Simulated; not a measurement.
## WSeS (model structure): accuracy against cost in an optics calculation

Which mesh, basis and number of bands does the spectrum of WSeS (model structure) need?

Calculated with an electronic-structure code; DFT, PBE, plane-wave PAW, default files, scalar-relativistic, independent-particle optical response without local fields.

**1. Set-up**

The cell holds 3 atoms: 1 W, 1 Se and 1 S. Cell: a = 3.295 Å, b = 3.295 Å, c = 30.277 Å, α = 90.0°, β = 90.0°, γ = 120.0°. The S of the upper face replaced by Se in a single layer of WS2. Vacuum lies along c. The height across the vacuum is the one that the program set for its solve, not the one typed.

**2. Relaxation**

The structure was built or cut out here, so it is relaxed before any spectrum is computed.

Contents of input.yaml:

```yaml
crystal:
  lattice:
    - [3.29540323, 0.0, 0.0]
    - [-1.64770161, 2.85390291, 0.0]
    - [0.0, 0.0, 19.125]
  atoms:
    - { symbol: W, position: [0.0, 0.0, 0.5] }
    - { symbol: Se, position: [0.33333333, 0.66666667, 0.58466425] }
    - { symbol: S, position: [0.33333333, 0.66666667, 0.41533575] }
  periodic: [true, true, false]
kpoints:
  mp_grid: { grid: [8, 8, 1] }
scf:
  occupations: { method: fermi_dirac, width: 0.05 }
hamiltonian:
  xc: pbe
  pseudopotentials: { kind: paw }
output:
  forces: true
  stress: true
relax:
  f_tol: 0.02
  max_steps: 50
  cell: {}
```

On the command line:

```sh
dft run input.yaml --threads 4 --pin off --max-ram 8192MiB --backend cpu --events-out ev --progress --plain --runs-dir out
```

Numbers of over 12 decimals in the logs are rounded to 6 here.

What it wrote:

```text
[...]
F+E_penalty+E_count = -16758.01814405 eV   max|allowed force component| = 4.629e-3 eV/Å   (the final SCF, on the basis selected at the relaxed cell)
  cell:  # Å, volume = 277.2804 Å³
    - [3.251915, -2.848655706731938e-9, 0]
    - [-1.625957, 2.816241, 0]
    - [0, 0, 30.276815125]
  atoms:
    - { symbol: W, position: [-7.553371958908031e-17, -2.5431048731497536e-17, 0.313901] }
    - { symbol: Se, position: [0.333333, 0.666667, 0.370481] }
    - { symbol: S, position: [0.333333, 0.666667, 0.263124] }
[key lines of the parts left out:]
SCF converged after 7 iterations
Free energy (F): -16758.018144 eV
Fermi energy:    -4.541008 eV
P = ½ c Tr σ = 0.0284 N/m
```

Wall time 8.3 s (4 threads of Arm Neoverse V2, shared host); peak memory 0.54 GiB; 30 s of CPU time.

The relaxation ends with a largest force component of 0.0046 eV/Å.

**3. Ground state and bands**

The self-consistent density comes first; it also tells whether there is a gap, which decides the occupations and the need for a Drude term.

Contents of input.yaml:

```yaml
crystal:
  lattice:
    - [3.2519147104, -2.8e-09, 0.0]
    - [-1.6259573527, 2.8162407515, 0.0]
    - [0.0, 0.0, 30.276815125]
  atoms:
    - { symbol: W, position: [0.0, 0.0, 0.3139014229] }
    - { symbol: Se, position: [0.3333333333, 0.6666666667, 0.3704813718] }
    - { symbol: S, position: [0.3333333333, 0.6666666667, 0.2631243946] }
  periodic: [true, true, false]
kpoints:
  mp_grid: { grid: [8, 8, 1] }
  band_path:
    path:
      - [0.0, 0.0, 0.0]
      - [0.5, 0.0, 0.0]
      - [0.33333333, 0.33333333, 0.0]
      - [0.0, 0.0, 0.0]
    npoints: 16
scf:
  occupations: { method: fermi_dirac, width: 0.05 }
  n_extra_bands: 7
hamiltonian:
  xc: pbe
  pseudopotentials: { kind: paw }
output:
  forces: true
  stress: true
  populations: true
  write_bands: true
```

What it wrote:

```text
[...]
Crystal: 3 atoms, lattice volume = 277.280 Å³
Basis set: ecut = 420 eV, 5525 PW (Γ), exchange–correlation on 48×48×432 points (8 copies of the dense FFT grid, shifted against one another)
Bands: 25, of which v1, the nominal top of the filled ones, is band 18 counted from 1 (17 counted from 0)
[...]
k-points: 10 of 64 (time reversal used)
[...]
SCF 1 converged in 9 iterations: F = -16758.018144 eV  dr2 = 7.33e-8
[...]
SCF converged after 9 iterations
Free energy (F): -16758.018144 eV
[...]
Fermi energy:    -4.541136 eV
[...]
```

It took 5.4 s on 4 threads; peak memory 0.62 GiB.

There is a gap, 1.70 eV on the path, so no carriers' term is needed.

**4. Spectrum**

With the density converged, the vertical transitions are summed over the zone.

input.yaml, the sections that differ from step 3:

```yaml
kpoints:
  mp_grid: { grid: [8, 8, 1] }
scf:
  occupations: { method: fixed }
output:
  optics:
    e_range: [0, 15]
    de: 0.05
    sigma: 0.15
    nscf_kmesh: { grid: [21, 21, 1] }
    bands: { spectra_wanted_up_to: 15 }
# crystal, hamiltonian: as in step 3
```

What it wrote:

```text
[...]
Crystal: 3 atoms, lattice volume = 277.280 Å³
Basis set: ecut = 420 eV, 5525 PW (Γ)
Bands: 22, of which v1, the nominal top of the filled ones, is band 18 counted from 1 (17 counted from 0)
[...]
k-points: 10 of 64 (time reversal used)
[...]
SCF 1 converged in 13 iterations: F = -16758.018134 eV  dr2 = 2.09e-12
[...]
SCF converged after 13 iterations
Free energy (F): -16758.018134 eV
[...]
Fermi energy:    -5.484739 eV
[...]
(head of the table of spectra)
# eps_inf(xx yy zz) = 3.967653 3.967653 2.565631
# eps_inf_bands = all
# eps_inf_summed_bands(xx yy zz) = 3.955344 3.955344 2.554323
# eps_inf_completed(xx yy zz) = 3.967653 3.967653 2.565631
# k_sum = mesh_cells
# eps2_relative_error = 0.0005
# eps_inf_relative_error = 0.0038
# f_sum_n_eff(xx yy zz) = 22.425405 22.425405 22.631972 of n_electrons = 36.000000
# f_sum_n_eff_momentum_only(xx yy zz) = 21.466629 21.466629 21.636843
# n_bands = 70
# n_bands_set_by = photon_energy
# valid_up_to_ev = 21.946804
# evaluated_top_ev = 99.550000
# all_electron_strengths = true
# band_completion = completed
# lanczos_steps = 7
# wanted_up_to_ev = 15.000000
# change_inside_cells = 0.0002 (estimated)
```

The job ended after 73 s (4 threads; peak memory 1.5 GiB).

The absorbance of the free sheet, E ∥ x or y has structure finer than the step of the table below, so its rows give means over 0.5 eV, whole bins alone (the curve runs from 0 to 15 eV). Peaks (eV: height): 3.05: 18.8, 4.05: 19.9, 5.35: 17.4, 6.40: 17.9, 7.00: 16.6, 8.20: 11.0, 10.85: 14.7.

Absorbance of the free sheet, E ∥ x or y against photon energy; means over each step:

```tsv
photon energy (eV)	absorbance of the free sheet, E ∥ x or y (%)
1.0	0
1.5	0.631
2.0	4.16
2.5	11.8
3.0	17.3
3.5	15.1
4.0	18.3
4.5	16.5
5.0	14.0
5.5	16.5
6.0	15.2
6.5	16.2
7.0	14.7
7.5	8.88
8.0	10.4
8.5	9.19
9.0	9.94
9.5	11.5
10.0	12.2
10.5	13.2
11.0	13.8
11.5	11.7
12.0	10.5
12.5	10.8
13.0	9.45
13.5	7.85
14.0	7.83
14.5	7.36
```

**5. K-mesh of the sum at mesh points**

A plain sum over mesh points converges slowly, because sharp features of the joint density of states are sampled at few places.

Changes to input.yaml since step 4:

```diff
@@ -22,3 +22,4 @@
     sigma: 0.15
-    nscf_kmesh: { grid: [21, 21, 1] }
+    nscf_kmesh: { grid: [8, 8, 1] }
+    kdotp_interpolation: "off"
     bands: { spectra_wanted_up_to: 15 }
```

The other runs of the series differ from it in this setting alone.

```tsv
k-mesh of the sum at mesh points	static polarisability along x (Å)	against the last (%)	curve against the last (%)	time	memory (GiB)
8×8×1	7.155	+0.06	24.3	11 s	0.74
10×10×1	7.111	-0.55	17.5	15 s	0.76
14×14×1	7.151	+0.01	9.4	23 s	0.83
19×19×1	7.15	-0.00	5.0	38 s	1.1
25×25×1	7.15	-0.00	2.0	59 s	1.4
34×34×1	7.15	+0.00	0.0	1.7 min	2.2
```

The curve's departure is the area between Im ε of a run and of the last, over the area under the last, as far as both reach. Times are for 4 threads of Arm Neoverse V2, shared host.

The absorbance of the free sheet has structure finer than the step of the table below, so its rows give means over 0.5 eV, whole bins alone (the curve runs from 0 to 15 eV). Peaks (eV: height): 8×8×1 3.00: 20.5, 3.60: 20.6, 4.00: 20.9, 4.75: 25.1, 5.20: 18.5, 5.75: 20.4, 7.10: 20.4; 19×19×1 3.05: 18.8, 4.05: 20.8, 5.35: 18.5, 6.45: 18.9, 7.05: 16.8, 10.85: 15.2, 12.55: 12.0; 34×34×1 3.05: 18.8, 4.05: 19.8, 5.35: 17.3, 6.45: 17.9, 7.00: 16.9, 8.15: 11.0, 10.85: 14.8.

The runs together. Absorbance of the free sheet against photon energy; means over each step:

```tsv
photon energy (eV)	8×8×1 (%)	19×19×1 (%)	34×34×1 (%)
1.0	0	0	0
1.5	0.00664	0.643	0.632
2.0	6.68	4.14	4.17
2.5	9.27	11.8	11.7
3.0	17.5	17.3	17.3
3.5	16.4	15.2	15.1
4.0	17.7	18.1	18.3
4.5	13.6	16.1	16.5
5.0	16.5	14.1	14.0
5.5	15.3	16.7	16.5
6.0	15.5	14.9	15.2
6.5	15.6	16.6	16.2
7.0	15.0	14.6	14.7
7.5	8.94	8.67	8.91
8.0	10.2	10.6	10.4
8.5	7.95	8.98	9.20
9.0	10.3	10.2	9.94
9.5	11.8	11.2	11.5
10.0	12.4	12.5	12.2
10.5	12.8	13.2	13.2
11.0	13.7	13.5	13.8
11.5	11.4	11.9	11.7
12.0	11.3	10.4	10.4
12.5	11.6	11.0	10.8
13.0	8.38	9.32	9.45
13.5	7.67	7.83	7.83
14.0	8.05	7.90	7.83
14.5	7.09	7.27	7.37
```

Even the cheapest run, 8×8×1, lies within 1 % of the last. The whole curve is within 5 % from 19×19×1 on.

**6. K-mesh with k·p interpolation**

Interpolation inside the mesh's cells should converge on much coarser meshes.

Changes to input.yaml since step 5:

```diff
@@ -22,4 +22,3 @@
     sigma: 0.15
-    nscf_kmesh: { grid: [8, 8, 1] }
-    kdotp_interpolation: "off"
+    nscf_kmesh: { grid: [9, 9, 1] }
     bands: { spectra_wanted_up_to: 15 }
```

The other runs of the series differ from it in this setting alone.

```tsv
k-mesh with k·p interpolation	static polarisability along x (Å)	against the last (%)	main peak (eV)	curve against the last (%)	time	memory (GiB)
9×9×1	7.151	+0.01	4.04	0.1	26 s	1.1
12×12×1	7.15	-0.00	4.04	0.1	32 s	1.2
15×15×1	7.15	+0.00	4.04	0.1	43 s	1.4
21×21×1	7.15	+0.00	4.04	0.1	73 s	1.5
27×27×1	7.15	+0.00	4.04	0.0	92 s	2
```

Times are for 4 threads of Arm Neoverse V2, shared host.

The absorbance of the free sheet has structure finer than the step of the table below, so its rows give means over 0.5 eV, whole bins alone (the curve runs from 0 to 15 eV). Peaks (eV: height): 9×9×1 3.05: 18.8, 4.05: 19.9, 5.35: 17.4, 6.40: 17.9, 7.00: 16.6, 8.20: 11.0, 10.85: 14.7; 15×15×1 3.05: 18.8, 4.05: 19.9, 5.35: 17.4, 6.40: 17.9, 7.00: 16.6, 8.20: 11.0, 10.85: 14.7; 27×27×1 3.05: 18.8, 4.05: 19.9, 5.35: 17.4, 6.40: 17.9, 7.00: 16.6, 8.20: 11.0, 10.85: 14.7.

The runs together. The absorbance of the free sheet by photon energy; means over each step:

```tsv
photon energy (eV)	9×9×1 (%)	15×15×1 (%)	27×27×1 (%)
1.0	0	0	0
1.5	0.632	0.631	0.631
2.0	4.16	4.16	4.16
2.5	11.8	11.8	11.8
3.0	17.3	17.3	17.3
3.5	15.1	15.1	15.1
4.0	18.3	18.3	18.3
4.5	16.5	16.5	16.5
5.0	14.0	14.0	14.0
5.5	16.5	16.5	16.5
6.0	15.2	15.2	15.1
6.5	16.2	16.2	16.2
7.0	14.7	14.7	14.7
7.5	8.88	8.88	8.88
8.0	10.4	10.4	10.4
8.5	9.19	9.20	9.20
9.0	9.94	9.94	9.94
9.5	11.5	11.5	11.5
10.0	12.2	12.2	12.2
10.5	13.2	13.2	13.2
11.0	13.8	13.8	13.8
11.5	11.7	11.7	11.7
12.0	10.5	10.5	10.5
12.5	10.8	10.8	10.8
13.0	9.45	9.45	9.45
13.5	7.84	7.85	7.85
14.0	7.83	7.83	7.83
14.5	7.36	7.36	7.36
```

Even the cheapest run, 9×9×1, lies within 1 % of the last. The whole curve is within 5 % from 9×9×1 on.

**7. Number of bands**

Each empty band adds transitions at higher energy and a little to the static response.

Changes to input.yaml since step 6:

```diff
@@ -22,3 +22,3 @@
     sigma: 0.15
-    nscf_kmesh: { grid: [9, 9, 1] }
-    bands: { spectra_wanted_up_to: 15 }
+    nscf_kmesh: { grid: [21, 21, 1] }
+    bands: { spectra_wanted_up_to: 6 }
```

The other runs of the series differ from it in this setting alone.

```tsv
number of bands	polarisability from the summed bands alone (angstrom)	against the last (%)	main peak (eV)	time	memory (GiB)
29 bands	6.82	-4.54	4.04	38 s	1.1
44 bands	7.088	-0.78	4.04	48 s	1.4
70 bands	7.12	-0.33	4.04	73 s	1.5
136 bands	7.137	-0.11	4.04	2.4 min	1.9
259 bands	7.144	+0.00	4.04	6.5 min	3.1
```

Times are for 4 threads of Arm Neoverse V2, shared host.

The runs together. Absorbance of the free sheet, 29 bands = 70 bands = 259 bands against photon energy; read off at these points:

```tsv
photon energy (eV)	absorbance of the free sheet, 29 bands = 70 bands = 259 bands (%)
1.20	0
1.40	0.00911
1.60	0.742
1.80	3.63
2.00	4.30
2.20	4.42
2.40	8.02
2.60	16.2
2.80	16.0
3.00	18.2
3.05	18.8
3.20	17.1
3.40	15.9
3.60	14.0
3.80	15.6
4.00	19.8
4.05	19.9
4.20	18.4
4.40	17.2
4.60	16.1
4.80	13.3
5.00	13.0
5.20	16.2
5.35	17.4
5.40	17.2
5.60	16.0
5.80	15.8
6.00	15.1
```

From 44 bands on, the result stays within 1 % of the last run, at 12 % of its time. With the program's estimate for the higher bands added, the runs give 7.150 to 7.151, so the estimate removes most of this error.

**8. Basis size**

The basis has to describe filled and empty states alike.

Changes to input.yaml since step 7:

```diff
@@ -17,2 +17,4 @@
   pseudopotentials: { kind: paw }
+basis:
+  ecutwfc: 230.0
 output:
@@ -23,2 +25,2 @@
     nscf_kmesh: { grid: [21, 21, 1] }
-    bands: { spectra_wanted_up_to: 6 }
+    bands: { spectra_wanted_up_to: 15 }
```

The other runs of the series differ from it in this setting alone.

```tsv
basis size	static polarisability along x (Å)	against the last (%)	main peak (eV)	curve against the last (%)	time	memory (GiB)
230 eV	7.176	+0.35	4.04	2.9	35 s	1.1
290 eV	7.144	-0.09	4.04	0.5	46 s	1.2
360 eV	7.15	+0.00	4.04	0.1	60 s	1.4
420 eV	7.15	-0.00	4.04	0.0	73 s	1.5
520 eV	7.15	-0.00	4.04	0.0	99 s	1.7
670 eV	7.15	+0.00	4.04	0.0	2.3 min	2.2
```

Times are for 4 threads of Arm Neoverse V2, shared host.

Even the cheapest run, 230 eV, lies within 1 % of the last. The whole curve is within 5 % from 230 eV on.

**9. K-mesh of the static perturbation run**

This series holds local fields and the functional's kernel, unlike the sums above. Perturbation theory needs no empty bands, but the field response converges with the mesh more slowly than the energy.

input.yaml, the sections that differ from step 8:

```yaml
kpoints:
  mp_grid: { grid: [6, 6, 1] }
dielectric:
  field_mesh: kpoints
# crystal, scf, hamiltonian: as in step 8
# basis: removed
# output: removed
```

The other runs of the series differ from it in this setting alone.

```tsv
k-mesh of the static perturbation run	static polarisability along x (Å)	against the last (%)	time	memory (GiB)
6×6×1	6.609	-3.06	12 s	0.78
7×7×1	6.695	-1.80	15 s	0.85
10×10×1	6.798	-0.29	27 s	1.1
13×13×1	6.818	+0.00	41 s	1.5
```

Times are for 4 threads of Arm Neoverse V2, shared host.

From 10×10×1 on, the result stays within 1 % of the last run, at 64 % of its time.

**10. Summary of results**

```json
{"k-mesh of the sum at mesh points": "8×8×1 (7.155 Å, 11 s)", "k-mesh with k·p interpolation": "9×9×1 (7.151 Å, 26 s)", "number of bands": "44 bands (7.088 angstrom, 48 s)", "basis size": "230 eV (7.176 Å, 35 s)", "k-mesh of the static perturbation run": "10×10×1 (6.798 Å, 27 s)"}
```

In words: Settings that hold the static response within 1 %: number of bands (summed bands alone): 44 bands; k-mesh of the static perturbation run: 10×10×1; basis size: 230 eV; k-mesh of the sum at mesh points: 8×8×1; k-mesh with k·p interpolation: 9×9×1. The static response is most sensitive to the number of bands (summed bands alone), where the cheapest run is off by 4.5 %. For the whole curve within 5 %: k-mesh of the sum at mesh points: 19×19×1; k-mesh with k·p interpolation: 9×9×1; basis size: 230 eV. Converging each setting alone doesn't prove that they hold together. Convergence concerns the numerics only. In the base spectrum excitons and phonon-assisted transitions are missing, and so are local fields; PBE gaps are as a rule too small, which pulls the onset down and the polarisability up. In the base run ε includes the program's bounded estimate of what the bands above those summed add. Spin-orbit coupling is left out although heavy atoms are present. In the base run the cell is 30.3 Å high, and the in-plane polarisability is (ε − 1) times that height over 4π; a run in another cell uses its own height.

[Logs are printed without paths, hosts, clocks, repeated set-up lines and the standing remarks that a program may print on its own settings, such as how far it seeks lower states.]

[Hosts, paths, dates, database ids (printed as entryN), source tags and the programs' standing remarks are cut or masked in the printed files.]
